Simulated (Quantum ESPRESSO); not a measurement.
# The states of the two spins in CuH2O2 (Spertiniite), part 2 of 2

Where do the states of the two spins of CuH2O2 (Spertiniite) lie?

Quantum ESPRESSO 7.5; LDA with U = 6 eV on Cu d (ortho-atomic projectors); plane waves with GBRV 1.5 LDA potentials, no spin-orbit coupling.

So far, absolute magnetization (μB): step 2 (ground-state run) 2.13.

### Step 3. Projected density of states

Level of this step: LDA with U = 6 eV on Cu d (ortho-atomic projectors); plane waves with GBRV 1.5 LDA potentials, no spin-orbit coupling, projections on orthogonalised atomic orbitals (Quantum ESPRESSO).

The input, projwfc.in:

```
&PROJWFC
  prefix = 'pwscf'
  outdir = './tmp'
  filpdos = 'pdos'
  ngauss = 0
  degauss = 0.01
  DeltaE = 0.05
  Emin = -2.81
  Emax = 11.19
/
```

Command:

```
> OMP_NUM_THREADS=1 mpirun -n 4 projwfc.x -nk 4 -in projwfc.in > projwfc.out
```

The program printed:

```text
[banner, memory and clock lines left out]
Program PROJWFC v.7.5 starts

     [... lines left out ...]
     IMPORTANT: XC functional enforced from input :
     Exchange-correlation= PZ
                           (   1   1   0   0   0   0   0)
     Any further DFT definition will be discarded
     Please, verify this is what you really want

     G-vector sticks info

     Check: negative core charge=   -0.000003

     Gaussian broadening (read from input): ngauss,degauss=   0    0.010000

     Calling projwave ....

  Problem Sizes
  natomwfc =           46
  nbnd     =           51
  nkstot   =          126
  npwx     =         2387
  nkb      =           96

     Atomic states used for projection
     (read from pseudopotential files):

     state #   1: atom   1 (Cu ), wfc  1 (l=0 m= 1)
     state #   2: atom   1 (Cu ), wfc  2 (l=1 m= 1)
     state #   3: atom   1 (Cu ), wfc  2 (l=1 m= 2)
     state #   4: atom   1 (Cu ), wfc  2 (l=1 m= 3)
     state #   5: atom   1 (Cu ), wfc  3 (l=2 m= 1)
     state #   6: atom   1 (Cu ), wfc  3 (l=2 m= 2)
     state #   7: atom   1 (Cu ), wfc  3 (l=2 m= 3)
     state #   8: atom   1 (Cu ), wfc  3 (l=2 m= 4)
     state #   9: atom   1 (Cu ), wfc  3 (l=2 m= 5)
     state #  10: atom   1 (Cu ), wfc  4 (l=0 m= 1)
     state #  11: atom   1 (Cu ), wfc  5 (l=1 m= 1)
     state #  12: atom   1 (Cu ), wfc  5 (l=1 m= 2)
     state #  13: atom   1 (Cu ), wfc  5 (l=1 m= 3)
     state #  14: atom   2 (Cu ), wfc  1 (l=0 m= 1)
     state #  15: atom   2 (Cu ), wfc  2 (l=1 m= 1)
     state #  16: atom   2 (Cu ), wfc  2 (l=1 m= 2)
     state #  17: atom   2 (Cu ), wfc  2 (l=1 m= 3)
     state #  18: atom   2 (Cu ), wfc  3 (l=2 m= 1)
     state #  19: atom   2 (Cu ), wfc  3 (l=2 m= 2)
     state #  20: atom   2 (Cu ), wfc  3 (l=2 m= 3)
     state #  21: atom   2 (Cu ), wfc  3 (l=2 m= 4)
     state #  22: atom   2 (Cu ), wfc  3 (l=2 m= 5)
     state #  23: atom   2 (Cu ), wfc  4 (l=0 m= 1)
     state #  24: atom   2 (Cu ), wfc  5 (l=1 m= 1)
     state #  25: atom   2 (Cu ), wfc  5 (l=1 m= 2)
     state #  26: atom   2 (Cu ), wfc  5 (l=1 m= 3)
     state #  27: atom   3 (H  ), wfc  1 (l=0 m= 1)
     state #  28: atom   4 (H  ), wfc  1 (l=0 m= 1)
     state #  29: atom   5 (H  ), wfc  1 (l=0 m= 1)
     state #  30: atom   6 (H  ), wfc  1 (l=0 m= 1)
     state #  31: atom   7 (O  ), wfc  1 (l=0 m= 1)
     state #  32: atom   7 (O  ), wfc  2 (l=1 m= 1)
     state #  33: atom   7 (O  ), wfc  2 (l=1 m= 2)
     state #  34: atom   7 (O  ), wfc  2 (l=1 m= 3)
     state #  35: atom   8 (O  ), wfc  1 (l=0 m= 1)
     state #  36: atom   8 (O  ), wfc  2 (l=1 m= 1)
     state #  37: atom   8 (O  ), wfc  2 (l=1 m= 2)
     state #  38: atom   8 (O  ), wfc  2 (l=1 m= 3)
     state #  39: atom   9 (O  ), wfc  1 (l=0 m= 1)
     state #  40: atom   9 (O  ), wfc  2 (l=1 m= 1)
     state #  41: atom   9 (O  ), wfc  2 (l=1 m= 2)
     state #  42: atom   9 (O  ), wfc  2 (l=1 m= 3)
     state #  43: atom  10 (O  ), wfc  1 (l=0 m= 1)
     state #  44: atom  10 (O  ), wfc  2 (l=1 m= 1)
     state #  45: atom  10 (O  ), wfc  2 (l=1 m= 2)
     state #  46: atom  10 (O  ), wfc  2 (l=1 m= 3)

 [... projections of the bands left out ...]

Lowdin Charges:

     Atom #   1: total charge =  18.6249, s =  2.4792, p =  6.9604, d =  9.1854,
                 spin up      =   9.6643, s =  1.2366,
                 spin up      =   9.6643, p =  3.4788, pz=  1.1188, px=  1.1789, py=  1.1811,
                 spin up      =   9.6643, d =  4.9488, dz2=  0.9833, dxz=  0.9906, dyz=  0.9900, dx2-y2=  0.9908, dxy=  0.9941,
                 spin down    =   8.9607, s =  1.2425,
                 spin down    =   8.9607, p =  3.4816, pz=  1.1215, px=  1.1812, py=  1.1790,
                 spin down    =   8.9607, d =  4.2365, dz2=  0.9794, dxz=  0.9777, dyz=  0.9871, dx2-y2=  0.9878, dxy=  0.3046,
                 polarization =   0.7036, s = -0.0059, p = -0.0028, d =  0.7123,
     Atom #   2: total charge =  18.6249, s =  2.4792, p =  6.9604, d =  9.1854,
                 spin up      =   9.6643, s =  1.2366,
                 spin up      =   9.6643, p =  3.4788, pz=  1.1188, px=  1.1789, py=  1.1811,
                 spin up      =   9.6643, d =  4.9488, dz2=  0.9833, dxz=  0.9906, dyz=  0.9900, dx2-y2=  0.9908, dxy=  0.9941,
                 spin down    =   8.9607, s =  1.2425,
                 spin down    =   8.9607, p =  3.4816, pz=  1.1215, px=  1.1812, py=  1.1790,
                 spin down    =   8.9607, d =  4.2365, dz2=  0.9794, dxz=  0.9777, dyz=  0.9871, dx2-y2=  0.9878, dxy=  0.3046,
                 polarization =   0.7036, s = -0.0059, p = -0.0028, d =  0.7123,
     Atom #   3: total charge =   0.6232, s =  0.6232, p =  0.0000, d =  0.0000,
                 spin up      =   0.3104, s =  0.3104,
                 spin up      =   0.3104, p =  0.0000, pz=  0.0000, px=  0.0000, py=  0.0000,
                 spin up      =   0.3104, d =  0.0000, dz2=  0.0000, dxz=  0.0000, dyz=  0.0000, dx2-y2=  0.0000, dxy=  0.0000,
                 spin down    =   0.3128, s =  0.3128,
                 spin down    =   0.3128, p =  0.0000, pz=  0.0000, px=  0.0000, py=  0.0000,
                 spin down    =   0.3128, d =  0.0000, dz2=  0.0000, dxz=  0.0000, dyz=  0.0000, dx2-y2=  0.0000, dxy=  0.0000,
                 polarization =  -0.0024, s = -0.0024, p =  0.0000, d =  0.0000,
     Atom #   4: total charge =   0.6232, s =  0.6232, p =  0.0000, d =  0.0000,
                 spin up      =   0.3104, s =  0.3104,
                 spin up      =   0.3104, p =  0.0000, pz=  0.0000, px=  0.0000, py=  0.0000,
                 spin up      =   0.3104, d =  0.0000, dz2=  0.0000, dxz=  0.0000, dyz=  0.0000, dx2-y2=  0.0000, dxy=  0.0000,
                 spin down    =   0.3128, s =  0.3128,
                 spin down    =   0.3128, p =  0.0000, pz=  0.0000, px=  0.0000, py=  0.0000,
                 spin down    =   0.3128, d =  0.0000, dz2=  0.0000, dxz=  0.0000, dyz=  0.0000, dx2-y2=  0.0000, dxy=  0.0000,
                 polarization =  -0.0024, s = -0.0024, p =  0.0000, d =  0.0000,
     Atom #   5: total charge =   0.6353, s =  0.6353, p =  0.0000, d =  0.0000,
                 spin up      =   0.3207, s =  0.3207,
                 spin up      =   0.3207, p =  0.0000, pz=  0.0000, px=  0.0000, py=  0.0000,
                 spin up      =   0.3207, d =  0.0000, dz2=  0.0000, dxz=  0.0000, dyz=  0.0000, dx2-y2=  0.0000, dxy=  0.0000,
                 spin down    =   0.3147, s =  0.3147,
                 spin down    =   0.3147, p =  0.0000, pz=  0.0000, px=  0.0000, py=  0.0000,
                 spin down    =   0.3147, d =  0.0000, dz2=  0.0000, dxz=  0.0000, dyz=  0.0000, dx2-y2=  0.0000, dxy=  0.0000,
                 polarization =   0.0060, s =  0.0060, p =  0.0000, d =  0.0000,
     Atom #   6: total charge =   0.6353, s =  0.6353, p =  0.0000, d =  0.0000,
                 spin up      =   0.3207, s =  0.3207,
                 spin up      =   0.3207, p =  0.0000, pz=  0.0000, px=  0.0000, py=  0.0000,
                 spin up      =   0.3207, d =  0.0000, dz2=  0.0000, dxz=  0.0000, dyz=  0.0000, dx2-y2=  0.0000, dxy=  0.0000,
                 spin down    =   0.3147, s =  0.3147,
                 spin down    =   0.3147, p =  0.0000, pz=  0.0000, px=  0.0000, py=  0.0000,
                 spin down    =   0.3147, d =  0.0000, dz2=  0.0000, dxz=  0.0000, dyz=  0.0000, dx2-y2=  0.0000, dxy=  0.0000,
                 polarization =   0.0060, s =  0.0060, p =  0.0000, d =  0.0000,
     Atom #   7: total charge =   6.5271, s =  1.6224, p =  4.9047, d =  0.0000,
                 spin up      =   3.3394, s =  0.8175,
                 spin up      =   3.3394, p =  2.5219, pz=  0.8206, px=  0.8643, py=  0.8370,
                 spin up      =   3.3394, d =  0.0000, dz2=  0.0000, dxz=  0.0000, dyz=  0.0000, dx2-y2=  0.0000, dxy=  0.0000,
                 spin down    =   3.1876, s =  0.8049,
                 spin down    =   3.1876, p =  2.3828, pz=  0.8131, px=  0.7867, py=  0.7830,
                 spin down    =   3.1876, d =  0.0000, dz2=  0.0000, dxz=  0.0000, dyz=  0.0000, dx2-y2=  0.0000, dxy=  0.0000,
                 polarization =   0.1518, s =  0.0127, p =  0.1391, d =  0.0000,
     Atom #   8: total charge =   6.5271, s =  1.6224, p =  4.9047, d =  0.0000,
                 spin up      =   3.3394, s =  0.8175,
                 spin up      =   3.3394, p =  2.5219, pz=  0.8206, px=  0.8643, py=  0.8370,
                 spin up      =   3.3394, d =  0.0000, dz2=  0.0000, dxz=  0.0000, dyz=  0.0000, dx2-y2=  0.0000, dxy=  0.0000,
                 spin down    =   3.1876, s =  0.8049,
                 spin down    =   3.1876, p =  2.3828, pz=  0.8131, px=  0.7867, py=  0.7830,
                 spin down    =   3.1876, d =  0.0000, dz2=  0.0000, dxz=  0.0000, dyz=  0.0000, dx2-y2=  0.0000, dxy=  0.0000,
                 polarization =   0.1518, s =  0.0127, p =  0.1391, d =  0.0000,
     Atom #   9: total charge =   6.4441, s =  1.6058, p =  4.8383, d =  0.0000,
                 spin up      =   3.2958, s =  0.8133,
                 spin up      =   3.2958, p =  2.4825, pz=  0.8882, px=  0.8706, py=  0.7237,
                 spin up      =   3.2958, d =  0.0000, dz2=  0.0000, dxz=  0.0000, dyz=  0.0000, dx2-y2=  0.0000, dxy=  0.0000,
                 spin down    =   3.1482, s =  0.7925,
                 spin down    =   3.1482, p =  2.3558, pz=  0.8789, px=  0.7756, py=  0.7013,
                 spin down    =   3.1482, d =  0.0000, dz2=  0.0000, dxz=  0.0000, dyz=  0.0000, dx2-y2=  0.0000, dxy=  0.0000,
                 polarization =   0.1476, s =  0.0208, p =  0.1267, d =  0.0000,
     Atom #  10: total charge =   6.4441, s =  1.6058, p =  4.8383, d =  0.0000,
                 spin up      =   3.2958, s =  0.8133,
                 spin up      =   3.2958, p =  2.4825, pz=  0.8882, px=  0.8706, py=  0.7237,
                 spin up      =   3.2958, d =  0.0000, dz2=  0.0000, dxz=  0.0000, dyz=  0.0000, dx2-y2=  0.0000, dxy=  0.0000,
                 spin down    =   3.1482, s =  0.7925,
                 spin down    =   3.1482, p =  2.3558, pz=  0.8789, px=  0.7756, py=  0.7013,
                 spin down    =   3.1482, d =  0.0000, dz2=  0.0000, dxz=  0.0000, dyz=  0.0000, dx2-y2=  0.0000, dxy=  0.0000,
                 polarization =   0.1476, s =  0.0208, p =  0.1267, d =  0.0000,
     Spilling Parameter:   0.0044
```

The job ended after 3 s (4 MPI ranks of AMD EPYC 9R14 (Zen 4), shared host; peak memory 0.34 GiB).

The density of states has structure finer than the step of the table below, so its rows give means over 0.5 eV, whole bins alone (the curve runs from -9.00 to 5.05 eV). Peaks (eV: height): up -7.65: 3.67, -6.15: 6.01, -5.20: 5.79, -1.85: 3.99; down -5.55: 6.14, -4.95: 5.69, -3.90: 5.26, -1.50: 3.57; Cu1 d up -7.65: 1.04, -6.70: 0.831, -6.15: 2.11, -5.20: 2.16; Cu1 d down -5.55: 1.9, -4.90: 2.18, -1.50: 0.387, 1.00: 0.993; O7 p up -7.70: 0.43, -3.80: 0.491, -3.10: 0.618, -2.00: 0.573.

Gaussian broadening of 0.136 eV on the SCF mesh. Density of states against energy, zero at the Fermi level; means over each step; 7 of 8 lines; values in states/eV/cell:

```
energy (eV)       up    down  Cu1 d up  Cu1 d down  O7 p up  O7 p down  O9 p up
       -8.5     1.85    1.26     0.248      0.0974    0.233      0.199    0.251
       -8.0     3.09    1.43     0.607      0.0925    0.322      0.241    0.375
       -7.5     2.31    1.14     0.597      0.0588    0.289      0.162    0.152
       -7.0     1.46    1.75     0.347       0.136    0.172      0.257    0.123
       -6.5     2.73    1.77     0.798       0.222    0.257      0.298    0.181
       -6.0     5.48    2.18      1.99       0.443    0.229      0.278    0.345
       -5.5     4.23    4.63      1.72        1.46    0.131      0.275    0.152
       -5.0     4.76    4.90      1.59        1.87    0.319      0.199    0.233
       -4.5     2.38    4.71     0.482        1.77    0.297      0.263    0.242
       -4.0     2.84    5.01     0.376        1.05    0.425      0.672    0.403
       -3.5     1.97    2.78     0.157       0.468    0.428      0.413    0.273
       -3.0     2.06    2.39    0.0962       0.209    0.530      0.609    0.320
       -2.5     1.79    2.03     0.156       0.128    0.348      0.499    0.313
       -2.0     3.18    1.41     0.299       0.158    0.485      0.189    0.711
       -1.5     1.72    2.24     0.162       0.241    0.206      0.117    0.459
       -1.0     1.04  0.0307     0.105     0.00342    0.167    0.00124    0.233
       -0.5    0.210       0    0.0203           0   0.0362          0   0.0480
        0.0        0       0         0           0        0          0        0
        0.5        0   0.287         0       0.106        0     0.0117        0
        1.0        0    2.25         0       0.810        0      0.127        0
        1.5  0.00952    1.36    7.0e-5       0.426   2.0e-5      0.102   7.4e-5
        2.0   0.0272   0.129    1.9e-4      0.0329   4.1e-4    0.00993   5.1e-4
        2.5    0.115  0.0931    7.0e-4      9.3e-4  0.00304    0.00243  0.00336
        3.0    0.172   0.143    9.0e-4     0.00183  0.00626    0.00553  0.00628
        3.5    0.187   0.152   0.00106     0.00236  0.00755    0.00663  0.00798
        4.0    0.367   0.341   0.00157     0.00356   0.0162     0.0157   0.0164
        4.5    0.328   0.314   0.00151     0.00370   0.0162     0.0161   0.0140
```

### Step 4. Results

| Quantity | Value |
| --- | --- |
| state | ferromagnetic |
| largest moment in a sphere | 0.725 μB |

What this shows: Distinct peaks of the density of states (up) stand at -7.65, -6.70, -6.15, -5.20 and -1.85 eV; the one at -6.15 eV is strongest. These are Kohn–Sham states without spin–orbit coupling, on the mesh of the self-consistent run.

[Logs and program files are shortened in this print: banners, set-up blocks, solver, clock and traceback lines can be left out without a mark of their own.]

[Logs are printed without paths, hosts, clocks, repeated set-up lines and the standing remarks that a program may print on its own settings, such as how far it seeks lower states.]

[Hosts, paths, dates, database ids (printed as entryN), source tags and the programs' standing remarks are cut or masked in the printed files.]

[Where a cell is said to come from a database of computed structures, the database is the Materials Project.]
